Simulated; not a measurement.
## CsGeCl3 (R3m): the dielectric response by several routes

How strongly does CsGeCl3 (R3m) screen? Routes: perturbation theory and the RPA step of G0W0.

Calculated with an electronic-structure code; linear response on PBE, plane waves, PAW.

### Step 1. The starting structure

It takes space group R3m (No. 160, trigonal). Conventional cell: a = 7.694 Å, b = 7.694 Å, c = 9.535 Å, α = 90.00°, β = 90.00°, γ = 120.00°. Cs has 12 Cl at 3.86 to 3.90 Å nearest. Nearest to Ge lie 3 Cl at 2.37 Å. Nearest to Cl lie 2 Ge at 2.37 to 3.10 Å and 4 Cs at 3.86 to 3.90 Å. Farther neighbours and most contacts between anions are not listed.

The cell and positions are those that the Materials Project relaxed with its own functionals (PBE, PBE+U or r2SCAN), kept fixed. Spin-orbit coupling is left out unless a step names it. The default PAW set here is soft_2. Its files were made with PBE.

### Step 2. Response to a homogeneous field

The response to a uniform field gives ε∞, a yardstick for the screening that GW builds on its mesh.

This step: dielectric response by perturbation theory, PBE, plane waves, PAW.

The input, input.yaml:

```yaml
crystal:
  lattice:
    - [3.8468163907, 2.2209604787, 3.1783005336]
    - [-3.8468163907, 2.2209604787, 3.1783005336]
    - [0.0, -4.4419209574, 3.1783005336]
  atoms:
    - { symbol: Cs, position: [0.99840335, 0.99840335, 0.99840335] }
    - { symbol: Ge, position: [0.51553315, 0.51553315, 0.51553315] }
    - { symbol: Cl, position: [0.49671267, 0.49671267, 0.94863817] }
    - { symbol: Cl, position: [0.49671267, 0.94863817, 0.49671267] }
    - { symbol: Cl, position: [0.94863817, 0.49671267, 0.49671267] }
kpoints:
  mp_grid: { grid: [4, 4, 4] }
hamiltonian:
  xc: pbe
scf:
  occupations: { method: fixed }
dielectric: {}
```

Run with:

```bash
$ dft run input.yaml --threads 3 --pin off --max-ram 64512MiB --backend cuda --events-out ev --progress --plain --runs-dir out --devices 1 --max-vram 24GiB  # rebuilt from the run's record
```

Numbers of over 12 decimals in the logs are rounded to 6 here.

Output:

```text
GPUs: using 1 of 1 available (devices: 1).
Engine: dft, x86_64-unknown-linux-gnu
Pseudopotentials: kind: paw
Pseudopotential: Cs, paw, valence charge 9, recommended cutoff 420 eV (normal), Cs.paw
Pseudopotential: Ge, paw, valence charge 14, recommended cutoff 420 eV (normal), Ge.paw
Pseudopotential: Cl, paw, valence charge 7, recommended cutoff 420 eV (normal), Cl.paw
Functional definition: PBE
  parameter kappa = 0.804
  parameter beta = 0.066725
  exchange = pbe_x(kappa = kappa, mu = beta*pi^2/3)
  correlation = pbe_c(beta = beta)
device memory: the entry about to start is reckoned to put 1.5 GiB on a device that reports 68.4 GiB free (of which the cap on the GPU budget leaves the run 24.0 GiB)
GPU FFT provider: cuFFT
GPU libraries: cuBLAS 13.8.2, cuFFT 12.4.0, cuSOLVER 12.3.4
Crystal: 5 atoms, lattice volume = 162.925 Å³
Basis set: ecut = 420 eV, 3179 PW (Γ), exchange–correlation on 80×80×80 points (8 copies of the dense FFT grid, shifted against one another)
Bands: 27, of which v1, the nominal top of the filled ones, is band 22 counted from 1 (21 counted from 0)
Symmetry: 6 space group operations
k-points: 24 of 64 (irreducible under 2 space group operations, time reversal used)
Non-local potential: Cs, projectors of the file, l = 0: 3, l = 1: 2, l = 2: 2, l = 3: 2
Non-local potential: Ge, projectors of the file, l = 0: 2, l = 1: 2, l = 2: 3, l = 3: 1
Non-local potential: Cl, projectors of the file, l = 0: 2, l = 1: 2, l = 2: 2
PAW form: soft (Blöchl's): semilocal exchange-correlation on the pseudo side does not see the compensation charge
PAW one-centre angular grid: Cs, 194 points (default); XC on 64 Gauss nodes
PAW one-centre angular grid: Ge, 590 points (default); XC on 64 Gauss nodes
PAW one-centre angular grid: Cl, 110 points (default); XC on 64 Gauss nodes
Initial density: superposition of atomic densities (neutral atoms: chi_scale 0, normalization atom), corrected by the library's trained network
Initial wavefunctions: pseudopotential atomic-orbital guess
GPU buffer pool allocated for 64000 grid points (all kernels)
GPU transforms: local potential and band sums: pruned to the plane-wave sphere, on 40×40×40
Functional: x = pbe(κ = 0.804, μ = 0.219515), c = pbe(β = 0.066725)
SCF iter   1: F=—  HF=-13211.045693 eV  |F-HF|=—  |Δ(HF+E_count)|=         —  Δρ=9.04e-4  dr2=1.76e-3  ethr=1.77e-3  ⟨swp⟩=5.1  Hψ=2595  notcnv=0  defer=65
preconditioner: auto → Resta (q_TF=auto, 2.193 Å⁻¹)  ε∞=3.2  [insulator: Δε(μ)=2.110 eV  Ē_g=10.992 eV  n_scr=26 (ndim 8)  ℏωp=16.5 eV  f_vac=0.066  ε∞_Penn≈3.2]
SCF iter   2: F=—  HF=-13211.044292 eV  |F-HF|=—  |Δ(HF+E_count)|=   1.40e-3  Δρ=4.01e-4  dr2=2.00e-4  ethr=4.00e-6  ⟨swp⟩=2.7  Hψ=1354  notcnv=0  defer=71
SCF iter   3: F=—  HF=-13211.044391 eV  |F-HF|=—  |Δ(HF+E_count)|=   9.87e-5  Δρ=1.51e-4  dr2=2.79e-5  ethr=4.55e-7  ⟨swp⟩=2.0  Hψ=1048  notcnv=0  defer=71
SCF iter   4: F=—  HF=-13211.044486 eV  |F-HF|=—  |Δ(HF+E_count)|=   9.50e-5  Δρ=3.37e-5  dr2=2.04e-6  ethr=6.35e-8  ⟨swp⟩=2.0  Hψ=1152  notcnv=0  defer=66
SCF iter   5: F=—  HF=-13211.044432 eV  |F-HF|=—  |Δ(HF+E_count)|=   5.37e-5  Δρ=1.26e-5  dr2=3.10e-7  ethr=4.64e-9  ⟨swp⟩=2.0  Hψ=1152  notcnv=0  defer=49
SCF iter   6: F=—  HF=-13211.044432 eV  |F-HF|=—  |Δ(HF+E_count)|=   4.94e-7  Δρ=4.20e-6  dr2=3.00e-8  ethr=7.05e-10  ⟨swp⟩=2.0  Hψ=1152  notcnv=0  defer=50
SCF iter   7: F=—  HF=-13211.044432 eV  |F-HF|=—  |Δ(HF+E_count)|=   5.40e-8  Δρ=9.15e-7  dr2=1.65e-9  ethr=6.81e-11  ⟨swp⟩=2.0  Hψ=1152  notcnv=0  defer=51
SCF iter   8: F=—  HF=-13211.044432 eV  |F-HF|=—  |Δ(HF+E_count)|=   3.39e-9  Δρ=2.22e-7  dr2=1.18e-10  ethr=3.76e-12  ⟨swp⟩=2.0  Hψ=936  notcnv=0  defer=51
SCF iter   9: F=-13211.044432 eV  HF=-13211.044432 eV  |F-HF|=1.82e-12  |Δ(HF+E_count)|=  2.09e-10  Δρ=5.21e-8  dr2=8.21e-12  ethr=1.00e-12  ⟨swp⟩=9.3  Hψ=2581  notcnv=0
SCF 1 converged in 9 iterations: F = -13211.044432 eV  dr2 = 8.21e-12
  greatest PAW one-centre occupation: 0.999 electrons in one spin orbital (limit 2), on the Ge atom at site 1 (counted from 0), in its partial waves of l = 2
the response reads at least the filled bands of the reference SCF and the lowest empty band at each k-point, and that SCF's band table does not vouch for those bands. The notice of the band table in this run's record says why
device memory: the entry about to start is reckoned to put 0.6 GiB on a device that reports 68.9 GiB free (of which the cap on the GPU budget leaves the run 24.0 GiB)
NSCF: frozen V_eff on 1 k-points
device memory: the entry about to start is reckoned to put 0.6 GiB on a device that reports 68.9 GiB free (of which the cap on the GPU budget leaves the run 24.0 GiB)
NSCF: frozen V_eff on 1 k-points
device memory: the entry about to start is reckoned to put 0.6 GiB on a device that reports 68.9 GiB free (of which the cap on the GPU budget leaves the run 24.0 GiB)
NSCF: frozen V_eff on 1 k-points
device memory: the entry about to start is reckoned to put 0.6 GiB on a device that reports 68.9 GiB free (of which the cap on the GPU budget leaves the run 24.0 GiB)
NSCF: frozen V_eff on 1 k-points
device memory: the entry about to start is reckoned to put 0.6 GiB on a device that reports 68.9 GiB free (of which the cap on the GPU budget leaves the run 24.0 GiB)
NSCF: frozen V_eff on 1 k-points
device memory: the entry about to start is reckoned to put 0.1 GiB on a device that reports 68.9 GiB free (of which the cap on the GPU budget leaves the run 24.0 GiB)
device memory: the entry about to start is reckoned to put 1.6 GiB on a device that reports 68.9 GiB free (of which the cap on the GPU budget leaves the run 24.0 GiB)
DFPT response loops at Γ: preconditioner auto → Resta (q_TF=auto, 2.193 Å⁻¹)  ε∞=5.3 (no band partly filled); β = 1.00, the filter's whole step (`scf.mixing.beta` (0.50) is not read by the response loops at its default; to damp them type it under 1.00, their step now; it binds the ground state too); Broyden in place of MSR1
── the response to a field inside a basis, on 8×8×8 k-points: an SCF that follows is theirs, and a resumed run solves both again ──
device memory: the entry about to start is reckoned to put 0.4 GiB on a device that reports 66.2 GiB free (of which the cap on the GPU budget leaves the run 24.0 GiB)
GPU FFT provider: cuFFT
GPU libraries: cuBLAS 13.8.2, cuFFT 12.4.0, cuSOLVER 12.3.4
Bands: 23, of which v1, the nominal top of the filled ones, is band 22 counted from 1 (21 counted from 0)
k-points: 60 of 512 (time reversal used)
Initial density: handed on by an earlier stage of this run
Initial wavefunctions: pseudopotential atomic-orbital guess (no wavefunctions were taken with the density)
GPU buffer pool allocated for 64000 grid points (all kernels)
GPU transforms: band sums: pruned to the plane-wave sphere, on 40×40×40
Eigensolver: Dense (60 Hₖ)
SCF iter   1: F=—  HF=-13211.042270 eV  |F-HF|=—  |Δ(HF+E_count)|=         —  Δρ=2.18e-4  dr2=4.85e-5  ethr=1.00e-1
preconditioner: auto → Resta (q_TF=auto, 2.193 Å⁻¹)  ε∞=3.9  [insulator: Δε(μ)=2.389 eV  Ē_g=9.674 eV  n_scr=26 (ndim 8)  ℏωp=16.5 eV  f_vac=0.064  ε∞_Penn≈3.9]
SCF iter   2: F=—  HF=-13211.042268 eV  |F-HF|=—  |Δ(HF+E_count)|=   1.72e-6  Δρ=1.19e-4  dr2=1.17e-5  ethr=1.10e-7
SCF iter   3: F=—  HF=-13211.042271 eV  |F-HF|=—  |Δ(HF+E_count)|=   2.66e-6  Δρ=2.10e-5  dr2=5.72e-7  ethr=2.66e-8
SCF iter   4: F=-13211.042271 eV  HF=-13211.042271 eV  |F-HF|=2.36e-9  |Δ(HF+E_count)|=   1.25e-7  Δρ=7.18e-6  dr2=9.58e-8  ethr=1.30e-9
SCF 1 converged in 4 iterations: F = -13211.042271 eV  dr2 = 9.58e-8
device memory: the entry about to start is reckoned to put 0.1 GiB (of the 0.2 GiB reckoned in all, the device holds 0.1 GiB already) on a device that reports 66.4 GiB free (of which the cap on the GPU budget leaves the run 23.8 GiB)
device memory: the entry about to start is reckoned to put 2.7 GiB on a device that reports 66.0 GiB free (of which the cap on the GPU budget leaves the run 23.8 GiB)
DFPT response loops at Γ: preconditioner auto → Resta (q_TF=auto, 2.193 Å⁻¹)  ε∞=5.0 (no band partly filled); β = 1.00, the filter's whole step (`scf.mixing.beta` (0.50) is not read by the response loops at its default; to damp them type it under 1.00, their step now; it binds the ground state too); Broyden in place of MSR1
SCF converged after 9 iterations
Free energy (F): -13211.044432 eV
Harris-Foulkes:  -13211.044432 eV  (|F-HF|=1.82e-12)
Internal energy: -13211.044432 eV  (E = F + TS)
E sigma→0 (E₀):  -13211.044432 eV
Fermi energy:    3.794038 eV
--- Per-component energies (eV) ---
  E_band       = -332.109290
  E_kinetic    = 734.725094
  E_local      = -4205.347704  (includes V_loc(G=0)·N_el)
  E_nonlocal   = 529.070217
  E_hartree    = 1739.550736
  E_xc         = -571.437657
  E_vxc        = -556.887883  (∫ρ·V_xc dr)
  E_paw        = -9058.190018  (= ΣΔE_a)
  E_vpaw       = -312.771024  (= ΣTr[D̂ρ^β])
  E_aug_tail   = 0.000586  (compensation charges beyond the density's cutoff)
  E_ewald      = -2379.415687
  E_smearing   = -0.000000  (= −TS)
  E_closure    = -0.000000  (closes the sum)
  Σ components = -13211.044432   (vs F -13211.044432, Δ=0.00e0)
--- Band table (eV; the first three rows and the last of 24) ---
  k-point 0: bands = [... 18 lower, 1.1262, 1.2266, 1.2266, 1.4336, 7.3752, 8.1261, 8.1261, 8.7595, ... 1 higher]
  k-point 1: bands = [... 18 lower, 1.0499, 1.1152, 1.1863, 1.6920, 7.8569, 8.1525, 8.5124, 8.6133, ... 1 higher]
  k-point 2: bands = [... 18 lower, 0.9986, 1.1019, 1.1234, 2.2044, 6.7022, 8.6095, 9.0015, 9.0695, ... 1 higher]
  k-point 23: bands = [... 18 lower, 1.4860, 1.4860, 1.5475, 3.7940, 5.8986, 5.8986, 5.9308, 9.1730, ... 1 higher]
--- Dielectric response (ions clamped): 3 representative field directions + reference, inside a basis on a mesh of 512 k-points (Σ response iterations 18) ---
  ε∞ (high-frequency dielectric tensor):
        3.737236     0.000000     0.000000
        0.000000     3.737236     0.000000
        0.000000     0.000000     3.581726
  Born effective charges Z* (e; rows j = field, columns β = displacement):
    site 0:
         1.34286    0.00000    0.00000
         0.00000    1.34286   -0.00000
         0.00000   -0.00000    1.33450
    site 1:
         3.04368   -0.00000   -0.00000
        -0.00000    3.04368    0.00000
         0.00000    0.00000    2.59540
    site 2:
        -0.65059    0.00000   -0.00000
         0.00000   -2.27377    1.13615
        -0.00000    0.95413   -1.30996
    site 3:
        -1.86797    0.70286    0.98394
         0.70286   -1.05638   -0.56808
         0.82630   -0.47706   -1.30996
    site 4:
        -1.86797   -0.70286   -0.98394
        -0.70286   -1.05638   -0.56808
        -0.82630   -0.47706   -1.30996
  Z* charge neutrality: 6.966e-3 e pre-enforcement
  solved inside a basis spanned on kpoints, on 8×8×8 k-points, its susceptibility summed on 10×10×10: ε∞ is read to err by 1.4e-2, Z* by 2.6e-2 e (field_mesh: kpoints solves on kpoints); Z* is corrected for what the basis lacks
```

Elapsed: 21 s, on 1 × NVIDIA H100 80GB HBM3 (shared by 3 runs) with 3 threads of AMD EPYC 7R13 (Zen 3), shared host; peak memory 2.2 GiB.

This step gave:

| Quantity | Value |
| --- | --- |
| stated error of ε∞ | 0.014 |

One over ε∞ averages 0.27, near the quarter of exact exchange in PBE0.

High-frequency dielectric tensor:

```
3.74 0.00 0.00
0.00 3.74 0.00
0.00 0.00 3.58
```

Born effective charge (e), principal values of the symmetric part by kind of site:

```tsv
atom	atoms with these values	low	middle	high	mean
Cs1	1	1.33	1.34	1.34	1.34
Ge2	1	2.60	3.04	3.04	2.89
Cl3	3	-2.94	-0.65	-0.64	-1.41
```

In full for Cs1:

```
1.34 0.00 0.00
0.00 1.34 0.00
0.00 0.00 1.33
```

### Step 3. RPA screening from the G0W0 run

Now the one-shot GW correction: screening in the RPA, then the self-energy of the levels asked for.

This step: G0W0 on PBE, plane waves, PAW.

Edit input.yaml of step 2 so:

```diff
@@ -17,2 +17,7 @@
   occupations: { method: fixed }
-dielectric: {}
+gw:
+  n_empty_bands: 968
+  ecut_chi: 190.0
+  qp_bands: [v2, c2]
+  qp_kpoints: band_edges
+  screening: { model: contour_deformation }
```

Output:

```text
GPUs: using 1 of 1 available (devices: 1).
[...]
GPU FFT provider: cuFFT
GPU libraries: cuBLAS 13.8.2, cuFFT 12.4.0, cuSOLVER 12.3.4
Crystal: 5 atoms, lattice volume = 162.925 Å³
Basis set: ecut = 420 eV, 3179 PW (Γ)
Bands: 27, of which v1, the nominal top of the filled ones, is band 22 counted from 1 (21 counted from 0)
[... 1 set-up line as in the run before ...]
[...]
k-points: 13 of 64 (time reversal used)
[...]
6    24      6.3520    -8.3873    -3.7189   -12.6165  0.7844     6.8668     6.8622  root
[...]
12    21      1.5475   -21.0914     2.8980   -16.7392  0.7442     0.0322     0.0933  root
    12    22      3.7940   -18.3348     0.7225   -16.5928  0.7703     2.7571     2.7746  root
    12    23      5.8986    -7.8371    -3.5749   -11.8750  0.7918     6.3650     6.3616  root
    12    24      5.8986    -7.8371    -3.5749   -11.8750  0.7918     6.3650     6.3616  root
[key lines of the parts left out:]
SCF converged after 6 iterations
Free energy (F): -13211.044462 eV
Fermi energy:    3.794029 eV
```

Wall time 45 s (1 × NVIDIA H100 80GB HBM3 (shared by 3 runs) with 3 threads); peak memory 4 GiB.

This step gave:

| Quantity | Value |
| --- | --- |
| bands summed | 990 |
| RPA ε∞ on this mesh (eigenvalues) | 3.696, 3.818, 3.818 |
| plane waves in the screening matrix | 961 |
| G0W0 gap on the mesh | 3.587 eV |
| k of the valence top | -0.5, -0.5, -0.5 |
| k of the conduction bottom | -0.5, -0.5, -0.5 |
| starting gap on the mesh | 2.105 eV |
| least direct G0W0 gap on the computed points | 3.587 eV |

The gap on the mesh goes from 2.10 eV to 3.59 eV, a correction of +1.48 eV. Between the two edge states, bare exchange in place of the xc potential would open the gap by 5.78 eV, and correlation takes back 4.30 eV.

Mean over the mesh in bins of 0.25 1/Å. Static inverse dielectric function, diagonal against length of q+G:

```tsv
length of q+G (Å⁻¹)	static inverse dielectric function, diagonal
0.29	0.343
0.47	0.373
0.76	0.440
1.01	0.501
1.26	0.561
1.50	0.617
1.76	0.673
2.03	0.725
2.26	0.767
2.50	0.803
2.75	0.833
3.00	0.859
3.26	0.880
3.50	0.897
3.75	0.913
4.00	0.926
4.26	0.938
4.50	0.948
4.75	0.956
5.00	0.963
5.25	0.969
5.50	0.974
5.75	0.979
6.00	0.982
6.25	0.985
6.50	0.988
6.75	0.990
6.97	0.992
```

### Step 4. The values together

Times are wall times on 1 × NVIDIA H100 80GB HBM3 (shared by 3 runs) with 3 threads of AMD EPYC 7R13 (Zen 3), shared host, good to a factor of about two.

```tsv
method	mesh	ε∞, low	middle	high	mean	time
perturbation theory (local fields and xc kernel)	4×4×4 (response on 512 points)	3.58	3.74	3.74	3.69	21 s
RPA with local fields, on the GW mesh	4×4×4	3.70	3.82	3.82	3.78	45 s
```

### Step 5. Outcome

* perturbation theory (local fields and xc kernel): 3.58, 3.74, 3.74
* RPA with local fields, on the GW mesh: 3.70, 3.82, 3.82

In words: Mean Born effective charge: Cs1 1.34, Ge2 2.89, Cl3 -1.41 e. The RPA values on the 4×4×4 mesh average 1.02 times those of perturbation theory (means 3.78 and 3.69). Without the xc kernel RPA should lie a little lower; it lies higher here. Perturbation theory sums its response on a denser mesh of its own, so the coarser sum of the GW run is the likely cause. PBE usually puts the gap too low, which tends to raise ε∞. Ions are clamped, so the lattice part of the static constant is not in these numbers.

[Paths, hosts, dates, memory and timing lines, banners, echoed tables and standing remarks are left out of the program output.]

[Logs are printed without paths, hosts, clocks, repeated set-up lines and the standing remarks that a program may print on its own settings, such as how far it seeks lower states.]

[Runs of the session that timed out or met a known fault of the program may be left out.]

[Cells called generated may have been cut or substituted from an entry of the Crystallography Open Database or the Materials Project.]

[Hosts, paths, dates, database ids (printed as entryN), source tags and the programs' standing remarks are cut or masked in the printed files.]
